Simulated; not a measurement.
**A ladder of settings on glassy nearly rigid 77ZrO2-23SiO2 (mol %) at 1800 K (90 atoms)**

The cell holds 90 atoms: 23 Zr, 7 Si and 60 O. Cell: a = 10.716 Å, b = 10.716 Å, c = 10.716 Å, α = 90.0°, β = 90.0°, γ = 90.0°. 90 atoms (23 Zr, 7 Si, 60 O) placed at random at 4.39 g/cm^3, melted at 4000 K for 10 ps at fixed volume with the Morse and Coulomb pair potential with partial charges (Pedone, Malavasi, Menziani, Cormack and Segre, J. Phys. Chem. B 110, 11780 (2006)). Snapshot at the end of a hold of 10 ps at 1800 K and fixed volume.

- method: Kohn-Sham DFT, PBE, PAW (set soft_2), plane waves (and 3 further levels or steps)
- program: unnamed code
- settings of one run: cutoff 420 eV, 1×1×1 k-mesh, Gaussian occupations, smearing width 0.05 eV
- cost: 8 runs, 2.1 min in all on 4 threads of AMD EPYC 9R45, shared host (the runs of this entry)
- notes: One k-point samples the zone, so gaps and level spacings can miss the band edges. The highest filled and lowest empty levels differ by 2.67 eV (at Γ alone); a semilocal functional tends to put such gaps too low. In a disordered cell it changes from sample to sample, and tail or defect levels can set it. The pressure of -1.8 GPa is that of one thermal frame, in which the classical model’s bond lengths enter as well as the volume, without the kinetic term. Only the Γ point is sampled in the main run, in a cell whose shortest periodic width is 11 Å.
- free energy per atom: -1498.2148 eV/atom
- pressure: -1.812 GPa
- r.m.s. force component: 1.891 eV/Å
- spacing of highest filled and lowest empty level: 2.666 eV
- wall time of the 8 DFT runs: 2.1 min

Tightening the reference moves its forces by 0.082 % with a cutoff of 500 eV and 0.69 % with the k-mesh 2×2×2, within the tolerance. Accuracy low had no effect here: forces stay within 0.002 meV/Å and the energy within 0.002 meV/atom.

[Hosts, paths, dates, database ids (printed as entryN), source tags and the programs' standing remarks are cut or masked in the printed files.]
